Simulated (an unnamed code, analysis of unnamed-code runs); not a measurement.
# LaScO3 (Pnma), nudged elastic band: V_O hop (3.0 Å) (q = +2), part 2 of 3

Aim: the barrier of one jump in LaScO3 (Pnma) at charge +2: V_O hop (3.0 Å). The model is a cell of 40 host atoms with 1 O taken out; O is the atom that moves.

unnamed code; plane-wave PAW DFT, PBE; nudged elastic band between two relaxed defect structures at fixed charge in a uniform background.

So far: Starting point; Relaxation of the start point, charge +2.

### Step 3. Relaxation of the end point, charge +2

Level of this step: plane-wave PAW DFT, PBE; relaxation of all atoms of a defect supercell at fixed charge in a uniform background (unnamed code).

The end point is relaxed in the same cell and settings, so that the two energies compare.

Contents of qp2.end/input.yaml:

```yaml
crystal:
  lattice:
    - [0.0, 8.14383348, 5.69789441]
    - [5.83496955, 0.0, 5.69789441]
    - [5.83496955, 8.14383348, 0.0]
  atoms:
    - { symbol: La, position: [0.15377151, 0.85806603, 0.09622849] }
    - { symbol: La, position: [0.65377151, 0.35806603, 0.59622849] }
[... 4 atom lines left out ...]
    - { symbol: La, position: [0.34622849, 0.64193397, 0.40377151] }
[... 2 atom lines left out ...]
    - { symbol: Sc, position: [0.75, 0.25, 0.25] }
    - { symbol: Sc, position: [0.25, 0.25, 0.75] }
    - { symbol: Sc, position: [0.75, 0.75, 0.25] }
[... 5 atom lines left out ...]
    - { symbol: O, position: [0.80693376, 0.09194801, 0.44306624] }
[... 1 atom line left out ...]
    - { symbol: O, position: [0.59194801, 0.80693376, 0.15805199] }
[... 3 atom lines left out ...]
    - { symbol: O, position: [0.69306624, 0.40805199, 0.05693376] }
[... 1 atom line left out ...]
    - { symbol: O, position: [0.67650896, 0.02702004, 0.26964742] }
    - { symbol: O, position: [0.02702004, 0.17650896, 0.02682359] }
    - { symbol: O, position: [0.52702004, 0.67650896, 0.52682359] }
[... 5 atom lines left out ...]
    - { symbol: O, position: [0.473288, 0.323091, 0.473187] }
[... 4 atom lines left out ...]
    - { symbol: O, position: [0.98035258, 0.72317641, 0.57349104] }
total_charge: 2
basis:
  ecutwfc: 420
  xc_grid: 2
hamiltonian:
  xc: pbe
kpoints:
  mp_grid: { grid: [1, 1, 1] }
scf:
  occupations: { method: fixed }
  max_iter: 80
output:
  forces: true
relax:
  f_tol: 0.02
  max_steps: 70
  random_displacement: { amplitude: 0.03, seed: 8800 }
```

Run with:

```console
$ dft run input.yaml --threads 4 --pin off --max-ram 7536MiB --backend cpu --events-out ev --progress --plain --runs-dir out
```

Numbers of over 12 decimals in the logs are rounded to 6 here.

The log of the run:

```text
[...]
Crystal: 39 atoms, lattice volume = 541.517 Å³
Basis set: ecut = 420 eV, 10651 PW (Γ), exchange–correlation on 144×120×144 points (8 copies of the dense FFT grid, shifted against one another)
Bands: 195, of which v1, the nominal top of the filled ones, is band 156 counted from 1 (155 counted from 0)
Symmetry: 1 space group operations
k-points: 1
[...]
SCF iter   1: F=—  HF=-80239.548673 eV  |F-HF|=—  |Δ(HF+E_count)|=         —  Δρ=2.12e-2  dr2=7.22e0  ethr=1.77e-3  ⟨swp⟩=4.0  Hψ=677  notcnv=0  defer=36
[...]
SCF iter   9: F=-80237.436952 eV  HF=-80237.436954 eV  |F-HF|=2.10e-6  |Δ(HF+E_count)|=   4.66e-6  Δρ=3.83e-5  dr2=6.99e-6  ethr=3.21e-9  ⟨swp⟩=3.0  Hψ=786  notcnv=0
SCF 1 converged in 9 iterations: F = -80237.436952 eV  dr2 = 6.99e-6
[...]
- { symbol: Sc, position: [0.740789, 0.231743, 0.253633] }
    - { symbol: Sc, position: [0.250063, 0.251227, 0.750448] }
    - { symbol: Sc, position: [0.738977, 0.778138, 0.251487] }
    - { symbol: Sc, position: [-0.003651, 0.508206, 0.493241] }
    - { symbol: Sc, position: [0.504793, -0.014966, 0.006980] }
    - { symbol: Sc, position: [-0.002064, 0.002978, 0.495581] }
    - { symbol: Sc, position: [0.503351, 0.498624, 0.003541] }
    - { symbol: O, position: [0.318990, 0.589397, 0.932466] }
    - { symbol: O, position: [0.804557, 0.104870, 0.439915] }
    - { symbol: O, position: [0.095112, 0.314241, 0.654234] }
    - { symbol: O, position: [0.601688, 0.786578, 0.156411] }
    - { symbol: O, position: [0.405900, 0.179400, 0.848933] }
    - { symbol: O, position: [0.903254, 0.694410, 0.338901] }
    - { symbol: O, position: [0.182780, 0.912012, 0.564414] }
    - { symbol: O, position: [0.695402, 0.405679, 0.059377] }
[...]
- { symbol: O, position: [0.225823, 0.972234, 0.224820] }
    - { symbol: O, position: [0.729144, 0.465312, 0.729165] }
    - { symbol: O, position: [0.464968, 0.224750, 0.076872] }
    - { symbol: O, position: [0.966303, 0.730447, 0.574333] }
[key lines of the parts left out:]
SCF converged after 2 iterations
Free energy (F): -80239.607500 eV
Fermi energy:    9.627646 eV
```

Wall time 19 s (4 threads of Arm Neoverse V1, shared host); peak memory 0.77 GiB.

Step by step:

```tsv
step	energy less that of the first step (eV)	largest force component (eV/Å)
1	0.0000	2.7900
2	-1.6679	0.9367
3	-2.0698	0.3448
4	-2.1590	0.1226
5	-2.1658	0.0733
6	-2.1705	0.0096
7	-2.1705	0.0096
```

The atoms that moved most (Å, from the sites as typed, ahead of the random displacement, the mean shift of all atoms taken out):

```tsv
atom	dx	dy	dz	length
O27	0.208	0.065	0.131	0.255
Sc12	0.173	-0.074	0.101	0.214
La5	-0.115	0.152	0.088	0.210
O34	0.065	0.120	0.141	0.197
La2	0.108	0.070	-0.130	0.183
Sc10	-0.085	-0.042	-0.153	0.180
La3	0.075	-0.123	-0.066	0.158
O20	-0.128	0.069	-0.057	0.156
```

Neighbours of O34 at the end:

```tsv
atom	distance (Å)
Sc10	2.087
Sc11	2.168
La7	2.389
La2	2.777
O18	2.817
O25	2.899
La3	2.975
O26	3.031
O21	3.032
O19	3.056
O24	3.060
```

Numbers from this step:

| Item | Value |
| --- | --- |
| free energy | -80239.6075 eV |
| largest move from the ideal geometry of this structure, a common shift of the far atoms taken out | 0.2634 Å |

The relaxation gained 2.171 eV and ended with a largest force component of 0.0096 eV/Å. The end lies within 1 meV of the start.

### Step 4. Nudged elastic band, charge +2

3 movable images are laid between the ends on a pair-potential path, which keeps atoms from colliding in the first guess. Each image feels the true force across the path and a spring force along it. The highest image is set to climb to the top of the path.

This step: plane-wave PAW DFT, PBE; nudged elastic band between two relaxed defect structures at fixed charge in a uniform background.

Contents of qp2.neb/input.yaml:

```yaml
crystal:
  lattice:
    - [0.0, 8.14383348, 5.69789441]
    - [5.83496955, 0.0, 5.69789441]
    - [5.83496955, 8.14383348, 0.0]
  atoms:
    - { symbol: La, position: [0.16158806, 0.83817837, 0.1029424] }
    - { symbol: La, position: [0.65328634, 0.36995526, 0.60023614] }
    - { symbol: La, position: [0.35138551, 0.13727, 0.38955851] }
    - { symbol: La, position: [0.85811825, 0.66114511, 0.88841164] }
    - { symbol: La, position: [0.14806908, 0.35469267, 0.11281594] }
    - { symbol: La, position: [0.63881247, 0.84388938, 0.60730421] }
    - { symbol: La, position: [0.33440798, 0.66876844, 0.39650992] }
    - { symbol: La, position: [0.84849566, 0.13851271, 0.89626324] }
    - { symbol: Sc, position: [0.25081923, 0.75026297, 0.74792587] }
    - { symbol: Sc, position: [0.77773602, 0.23920181, 0.23102019] }
    - { symbol: Sc, position: [0.23138133, 0.24138934, 0.77342226] }
    - { symbol: Sc, position: [0.7489875, 0.75100581, 0.2502203] }
    - { symbol: Sc, position: [0.0026747, 0.49833931, 0.5030081] }
    - { symbol: Sc, position: [0.49853537, 0.00371061, -0.00624483] }
    - { symbol: Sc, position: [-0.01511239, 0.00493811, 0.50257415] }
    - { symbol: Sc, position: [0.50803483, 0.49657315, 0.00161381] }
    - { symbol: O, position: [0.31381113, 0.59524993, 0.93608497] }
    - { symbol: O, position: [0.78667248, 0.10180934, 0.45455319] }
    - { symbol: O, position: [0.10467003, 0.30497, 0.65014506] }
    - { symbol: O, position: [0.58918916, 0.81956255, 0.15843347] }
    - { symbol: O, position: [0.405658, 0.19579387, 0.83875028] }
    - { symbol: O, position: [0.9119169, 0.68278423, 0.34006091] }
    - { symbol: O, position: [0.17911385, 0.90621018, 0.5652298] }
    - { symbol: O, position: [0.69488084, 0.40305118, 0.06217825] }
    - { symbol: O, position: [0.20112299, 0.5247469, 0.73662602] }
    - { symbol: O, position: [0.66319557, 0.03325248, 0.2852453] }
    - { symbol: O, position: [0.03291782, 0.16567087, 0.03169719] }
    - { symbol: O, position: [0.5289628, 0.68049007, 0.52887106] }
    - { symbol: O, position: [0.27730215, 0.52772688, 0.27546583] }
    - { symbol: O, position: [0.7766749, 0.01730046, 0.78117086] }
    - { symbol: O, position: [0.02399677, 0.27433201, 0.4236623] }
    - { symbol: O, position: [0.52001366, 0.77620698, 0.92548419] }
    - { symbol: O, position: [0.33258365, 0.98716871, 0.70624257] }
    - { symbol: O, position: [0.80201985, 0.46981238, 0.2475276] }
    - { symbol: O, position: [0.97399349, 0.81769376, 0.97235512] }
    - { symbol: O, position: [0.22453501, 0.96528903, 0.23271398] }
    - { symbol: O, position: [0.73013828, 0.4667599, 0.72831041] }
    - { symbol: O, position: [0.46432579, 0.22963469, 0.07607451] }
    - { symbol: O, position: [0.97213965, 0.72607801, 0.57647856] }
total_charge: 2
basis:
  ecutwfc: 420
  xc_grid: 2
hamiltonian:
  xc: pbe
kpoints:
  mp_grid: { grid: [1, 1, 1] }
scf:
  occupations: { method: fixed }
  max_iter: 80
output:
  forces: true
neb:
  images: 3
  f_tol: 0.05
  climbing: true
  initial_path: idpp
  max_iterations: 45
  order_check: false
  final_atoms:
    - { symbol: La, position: [0.1617997, 0.85731096, 0.09140078] }
    - { symbol: La, position: [0.63784455, 0.35041621, 0.62086288] }
[... 4 atom lines left out ...]
    - { symbol: La, position: [0.34440708, 0.63826453, 0.40902084] }
[... 2 atom lines left out ...]
    - { symbol: Sc, position: [0.74174333, 0.23067638, 0.25320063] }
[... 1 atom line left out ...]
    - { symbol: Sc, position: [0.73993168, 0.77707136, 0.25105444] }
[... 5 atom lines left out ...]
    - { symbol: O, position: [0.80551124, 0.10380334, 0.43948242] }
[... 1 atom line left out ...]
    - { symbol: O, position: [0.60264264, 0.78551106, 0.1559782] }
[... 3 atom lines left out ...]
    - { symbol: O, position: [0.69635609, 0.40461232, 0.05894488] }
    - { symbol: O, position: [0.18053827, 0.52841617, 0.76141761] }
    - { symbol: O, position: [0.66570642, 0.03207821, 0.26957587] }
    - { symbol: O, position: [0.02516408, 0.20059872, 0.03683564] }
    - { symbol: O, position: [0.53386542, 0.66300162, 0.51758159] }
[... 5 atom lines left out ...]
    - { symbol: O, position: [0.4879723, 0.33240037, 0.47340519] }
[... 4 atom lines left out ...]
    - { symbol: O, position: [0.96725708, 0.72938033, 0.57390094] }
```

The log of the run:

```text
[...]
Warning: neb: disabling space-group detection — the band's intermediate images generally break the endpoint symmetry, so no spatial operation reduces the k-mesh or symmetrises the density, except that a semilocal band can use its path's symmetry ahead of [...]
[...]
parallel-image band execution: 3 concurrent image workers
NEB image 0
Crystal: 39 atoms, lattice volume = 541.517 Å³
Basis set: ecut = 420 eV, 10651 PW (Γ), exchange–correlation on 144×120×144 points (8 copies of the dense FFT grid, shifted against one another)
Bands: 195, of which v1, the nominal top of the filled ones, is band 156 counted from 1 (155 counted from 0)
Symmetry: 1 space group operations
k-points: 1
[...]
SCF iter   1: F=—  HF=-80240.010271 eV  |F-HF|=—  |Δ(HF+E_count)|=         —  Δρ=1.49e-2  dr2=1.63e0  ethr=1.77e-3  ⟨swp⟩=6.0  Hψ=675  notcnv=0  defer=35
[...]
SCF iter  10: F=-80239.607270 eV  HF=-80239.607270 eV  |F-HF|=1.57e-7  |Δ(HF+E_count)|=   7.93e-7  Δρ=3.88e-6  dr2=8.95e-8  ethr=3.21e-11  ⟨swp⟩=3.0  Hψ=782  notcnv=0
SCF 1 converged in 10 iterations: F = -80239.607270 eV  dr2 = 8.95e-8
[...]
NSCF: frozen V_eff on 1 k-points
NEB image 4
SCF iter   1: F=—  HF=-80240.010861 eV  |F-HF|=—  |Δ(HF+E_count)|=         —  Δρ=1.49e-2  dr2=1.63e0  ethr=1.77e-3  ⟨swp⟩=6.0  Hψ=679  notcnv=0  defer=35
[...]
SCF iter  10: F=-80239.607500 eV  HF=-80239.607500 eV  |F-HF|=1.55e-7  |Δ(HF+E_count)|=   8.01e-7  Δρ=3.89e-6  dr2=9.00e-8  ethr=3.21e-11  ⟨swp⟩=3.0  Hψ=784  notcnv=0
SCF 2 converged in 10 iterations: F = -80239.607500 eV  dr2 = 9.00e-8
[...]
NEB end point (image 0): max|allowed force component| = 1.880e-2 eV/Å (the criterion of neb.relax_end_points is 1.000e-2)
NEB end point (image 4): max|allowed force component| = 9.542e-3 eV/Å (the criterion of neb.relax_end_points is 1.000e-2)
NEB image 1
SCF iter   1: F=—  HF=-80239.159556 eV  |F-HF|=—  |Δ(HF+E_count)|=         —  Δρ=1.47e-2  dr2=1.41e0  ethr=1.77e-3  ⟨swp⟩=6.0  Hψ=681  notcnv=0  defer=35
[...]
SCF iter  11: F=-80238.809703 eV  HF=-80238.809703 eV  |F-HF|=6.32e-8  |Δ(HF+E_count)|=   6.03e-8  Δρ=4.29e-6  dr2=8.79e-8  ethr=3.21e-11  ⟨swp⟩=5.0  Hψ=667  notcnv=0
SCF 3 converged in 11 iterations: F = -80238.809703 eV  dr2 = 8.79e-8
NEB image 2
SCF iter   1: F=—  HF=-80238.544001 eV  |F-HF|=—  |Δ(HF+E_count)|=         —  Δρ=1.48e-2  dr2=1.29e0  ethr=1.77e-3  ⟨swp⟩=5.0  Hψ=563  notcnv=0  defer=36
[...]
SCF iter  10: F=-80238.226097 eV  HF=-80238.226097 eV  |F-HF|=1.60e-9  |Δ(HF+E_count)|=   2.24e-7  Δρ=3.99e-6  dr2=9.16e-8  ethr=3.21e-11  ⟨swp⟩=4.0  Hψ=830  notcnv=0
SCF 4 converged in 10 iterations: F = -80238.226097 eV  dr2 = 9.16e-8
NEB image 3
SCF iter   1: F=—  HF=-80239.167152 eV  |F-HF|=—  |Δ(HF+E_count)|=         —  Δρ=1.50e-2  dr2=1.49e0  ethr=1.77e-3  ⟨swp⟩=6.0  Hψ=560  notcnv=0  defer=36
[...]
SCF iter  11: F=-80238.804514 eV  HF=-80238.804514 eV  |F-HF|=2.57e-8  |Δ(HF+E_count)|=   1.86e-7  Δρ=3.04e-6  dr2=4.57e-8  ethr=3.21e-11  ⟨swp⟩=4.0  Hψ=667  notcnv=0
SCF 5 converged in 11 iterations: F = -80238.804514 eV  dr2 = 4.57e-8
NEB iter   1: max|band force component| = 1.882e0 eV/Å  barrier→ = 1.3812 eV  barrier← = 1.3814 eV  Δτ_max = 0.2000 Å  (52 SCF iters)
NEB image 1
[...]
SCF iter  10: F=-80238.735632 eV  HF=-80238.735632 eV  |F-HF|=5.51e-8  |Δ(HF+E_count)|=   7.64e-8  Δρ=2.70e-6  dr2=4.97e-8  ethr=3.21e-11  ⟨swp⟩=4.0  Hψ=663  notcnv=0
SCF 6 converged in 10 iterations: F = -80238.735632 eV  dr2 = 4.97e-8
NEB image 2
[...]
SCF iter  10: F=-80238.555016 eV  HF=-80238.555016 eV  |F-HF|=8.57e-8  |Δ(HF+E_count)|=   1.36e-7  Δρ=3.36e-6  dr2=8.28e-8  ethr=3.21e-11  ⟨swp⟩=3.0  Hψ=789  notcnv=0
SCF 7 converged in 10 iterations: F = -80238.555016 eV  dr2 = 8.28e-8
NEB image 3
[...]
SCF iter  10: F=-80238.807306 eV  HF=-80238.807306 eV  |F-HF|=3.80e-8  |Δ(HF+E_count)|=   4.70e-8  Δρ=2.49e-6  dr2=4.05e-8  ethr=3.21e-11  ⟨swp⟩=3.0  Hψ=654  notcnv=0
SCF 8 converged in 10 iterations: F = -80238.807306 eV  dr2 = 4.05e-8
NEB iter   2: max|band force component| = 1.752e0 eV/Å  barrier→ = 1.0523 eV  barrier← = 1.0525 eV  Δτ_max = 0.1619 Å  (30 SCF iters)
NEB image 1
[...]
SCF iter   9: F=-80239.349420 eV  HF=-80239.349420 eV  |F-HF|=3.25e-8  |Δ(HF+E_count)|=   6.12e-8  Δρ=4.16e-6  dr2=9.60e-8  ethr=3.21e-11  ⟨swp⟩=3.0  Hψ=785  notcnv=0
SCF 9 converged in 9 iterations: F = -80239.349420 eV  dr2 = 9.60e-8
NEB image 2
[...]
SCF iter   9: F=-80239.057699 eV  HF=-80239.057699 eV  |F-HF|=1.28e-8  |Δ(HF+E_count)|=   6.67e-8  Δρ=3.80e-6  dr2=7.60e-8  ethr=3.21e-11  ⟨swp⟩=3.0  Hψ=786  notcnv=0
SCF 10 converged in 9 iterations: F = -80239.057699 eV  dr2 = 7.60e-8
NEB image 3
[...]
SCF iter  10: F=-80239.233022 eV  HF=-80239.233022 eV  |F-HF|=8.73e-9  |Δ(HF+E_count)|=   1.63e-8  Δρ=1.30e-6  dr2=1.22e-8  ethr=3.21e-11  ⟨swp⟩=4.0  Hψ=638  notcnv=0
SCF 11 converged in 10 iterations: F = -80239.233022 eV  dr2 = 1.22e-8
NEB iter   3: max|band force component| = 3.765e-1 eV/Å  barrier→ = 0.5496 eV  barrier← = 0.5498 eV  CI = image 2  Δτ_max = 0.0861 Å  (28 SCF iters)
[...]
NEB iter   4: max|band force component| = 2.886e-1 eV/Å  barrier→ = 0.5111 eV  barrier← = 0.5114 eV  CI = image 2  Δτ_max = 0.0378 Å  (26 SCF iters)
[...]
NEB iter   5: max|band force component| = 1.607e-1 eV/Å  barrier→ = 0.4908 eV  barrier← = 0.4910 eV  CI = image 2  Δτ_max = 0.0968 Å  (22 SCF iters)
[...]
NEB iter   6: max|band force component| = 1.264e-1 eV/Å  barrier→ = 0.4885 eV  barrier← = 0.4887 eV  CI = image 2  Δτ_max = 0.0349 Å  (24 SCF iters)
[...]
NEB iter   7: max|band force component| = 6.909e-2 eV/Å  barrier→ = 0.4853 eV  barrier← = 0.4855 eV  CI = image 2  Δτ_max = 0.0224 Å  (21 SCF iters)
[...]
NEB iter   8: max|band force component| = 4.737e-2 eV/Å  barrier→ = 0.4839 eV  barrier← = 0.4841 eV  CI = image 2  Δτ_max = 0.0231 Å  (21 SCF iters)
[...]
NEB iter   9: max|band force component| = 1.132e-1 eV/Å  barrier→ = 0.4829 eV  barrier← = 0.4831 eV  CI = image 2  Δτ_max = 0.0094 Å  (7 SCF iters)
NEB image 1
[...]
SCF iter   7: F=-80239.423908 eV  HF=-80239.423908 eV  |F-HF|=3.90e-9  |Δ(HF+E_count)|=   1.45e-8  Δρ=1.51e-6  dr2=1.14e-8  ethr=3.21e-11  ⟨swp⟩=4.0  Hψ=566  notcnv=0
SCF 28 converged in 7 iterations: F = -80239.423908 eV  dr2 = 1.14e-8
NEB image 2
[...]
SCF iter   7: F=-80239.124651 eV  HF=-80239.124651 eV  |F-HF|=7.73e-9  |Δ(HF+E_count)|=   6.39e-9  Δρ=1.36e-6  dr2=1.13e-8  ethr=3.21e-11  ⟨swp⟩=2.0  Hψ=578  notcnv=0
SCF 29 converged in 7 iterations: F = -80239.124651 eV  dr2 = 1.13e-8
NEB image 3
[...]
SCF iter   7: F=-80239.344666 eV  HF=-80239.344666 eV  |F-HF|=1.06e-8  |Δ(HF+E_count)|=   7.12e-9  Δρ=1.21e-6  dr2=8.65e-9  ethr=3.21e-11  ⟨swp⟩=4.0  Hψ=544  notcnv=0
SCF 30 converged in 7 iterations: F = -80239.344666 eV  dr2 = 8.65e-9
NEB image 1
[...]
NEB image 3
[...]
NEB image 2
[...]
the band table was solved once a step of the walk had ended and its energy, with any forces and stress, was formed, with the checks that follow a solve (1005 applications of the Hamiltonian). They found nothing against the state; [...]
NEB iter  10: max|band force component| = 2.354e-2 eV/Å  barrier→ = 0.4826 eV  barrier← = 0.4828 eV  CI = image 2  Δτ_max = 0.0000 Å  (21 SCF iters)
SCF converged after 7 iterations
Free energy (F): -80239.124651 eV
[...]
Internal energy: -80239.124651 eV  (E = F + TS)
E sigma→0 (E₀):  -80239.124651 eV
Fermi energy:    9.680794 eV
[...]
--- Forces (eV/Å), atoms counted from 1 ---
  atom   1  La     0.00038876     0.01021653     0.00296338
  atom   2  La     0.00820082     0.00009937    -0.00016152
  [... 4 atoms left out ...]
  atom   7  La     0.00424388     0.00638445     0.00878413
  [... 2 atoms left out ...]
  atom  10  Sc    -0.00743214     0.00631832     0.00659500
  [... 1 atom left out ...]
  atom  12  Sc     0.00616198     0.00431125     0.01204950
  [... 5 atoms left out ...]
  atom  18  O      0.00036113    -0.00676711    -0.00174036
  [... 1 atom left out ...]
  atom  20  O     -0.00250152     0.00193400    -0.00300331
  [... 3 atoms left out ...]
  atom  24  O     -0.00071765     0.00479295    -0.00364879
  [... 1 atom left out ...]
  atom  26  O     -0.01197973    -0.00256158    -0.00986267
  [... 1 atom left out ...]
  atom  28  O      0.00558662     0.00351900    -0.00301473
  [... 5 atoms left out ...]
  atom  34  O      0.00432355    -0.00462473    -0.00172604
  [... 5 atoms left out ...]
  max |Σ_I F_I| component: 2.55e-5 eV/Å
--- Band table (eV) ---
[...]
this run last wrote the band of iteration 10 to <dir>; this run last wrote the band within `neb.f_tol` of iteration 8 to <dir>
--- NEB band (5 images, 10 band iterations, 252 SCF iterations) ---
  forward barrier  = 0.482619 eV
  backward barrier = 0.482849 eV
  climbing image's point = of an order that was not read
  energies are F+E_penalty+E_count in eV, relative to image 0
  image     s (Å)  Δ vs image 0  max|band force component| (eV/Å)
      0    0.0000      0.000000                                 —
      1    0.9362      0.183362                          2.286e-2
  *   2    1.8723      0.482619                          2.354e-2
      3    2.5566      0.262604                          1.761e-2
      4    3.2410     -0.000230                                 —
  climbing-image geometry (image 2):
  cell:  # Å, volume = 541.5167 Å³
    - [0.0, 8.14383348, 5.69789441]
    - [5.83496955, 0.0, 5.69789441]
    - [5.83496955, 8.14383348, 0.0]
  atoms:
    - { symbol: La, position: [0.161268, 0.843872, 0.101365] }
    - { symbol: La, position: [0.641661, 0.361552, 0.608432] }
    - { symbol: La, position: [0.339107, 0.144452, 0.395245] }
    - { symbol: La, position: [0.869068, 0.657981, 0.876688] }
    - { symbol: La, position: [0.171299, 0.342889, 0.104438] }
    - { symbol: La, position: [0.637652, 0.839423, 0.615584] }
    - { symbol: La, position: [0.345736, 0.646882, 0.401155] }
    - { symbol: La, position: [0.860509, 0.140580, 0.880252] }
    - { symbol: Sc, position: [0.250776, 0.751990, 0.750187] }
    - { symbol: Sc, position: [0.757825, 0.233144, 0.242777] }
    - { symbol: Sc, position: [0.233175, 0.246469, 0.773825] }
    - { symbol: Sc, position: [0.732887, 0.774755, 0.256221] }
    - { symbol: Sc, position: [0.000553, 0.502011, 0.495961] }
    - { symbol: Sc, position: [0.504230, -0.008774, -0.001451] }
    - { symbol: Sc, position: [-0.008198, 0.000112, 0.495494] }
    - { symbol: Sc, position: [0.513480, 0.494207, -0.000719] }
    - { symbol: O, position: [0.317802, 0.594605, 0.935389] }
    - { symbol: O, position: [0.802716, 0.091360, 0.442638] }
    - { symbol: O, position: [0.108490, 0.310170, 0.645569] }
    - { symbol: O, position: [0.593936, 0.812468, 0.157331] }
    - { symbol: O, position: [0.407707, 0.186873, 0.841904] }
    - { symbol: O, position: [0.912544, 0.679041, 0.333385] }
    - { symbol: O, position: [0.177307, 0.907082, 0.569563] }
    - { symbol: O, position: [0.714456, 0.395709, 0.037571] }
    - { symbol: O, position: [0.198236, 0.527766, 0.743112] }
    - { symbol: O, position: [0.665404, 0.033277, 0.273891] }
    - { symbol: O, position: [0.031353, 0.191499, 0.036436] }
    - { symbol: O, position: [0.533328, 0.690982, 0.534550] }
    - { symbol: O, position: [0.280263, 0.520576, 0.274516] }
    - { symbol: O, position: [0.777298, 0.017553, 0.778418] }
    - { symbol: O, position: [0.029855, 0.270485, 0.421830] }
    - { symbol: O, position: [0.519100, 0.772952, 0.928605] }
    - { symbol: O, position: [0.320021, 0.985679, 0.724142] }
    - { symbol: O, position: [0.598510, 0.427177, 0.381860] }
    - { symbol: O, position: [0.969789, 0.798947, 0.980744] }
    - { symbol: O, position: [0.226883, 0.967105, 0.228436] }
    - { symbol: O, position: [0.731371, 0.466224, 0.724299] }
    - { symbol: O, position: [0.456950, 0.229494, 0.077191] }
    - { symbol: O, position: [0.966219, 0.725120, 0.577093] }
```

Wall time 1.9 min (4 threads); peak memory 1.8 GiB; 5.7 min of CPU time.

[end of part 2 of 3]

[Logs are printed without paths, hosts, clocks, repeated set-up lines and the standing remarks that a program may print on its own settings, such as how far it seeks lower states.]

[Hosts, paths, dates, database ids (printed as entryN), source tags and the programs' standing remarks are cut or masked in the printed files.]
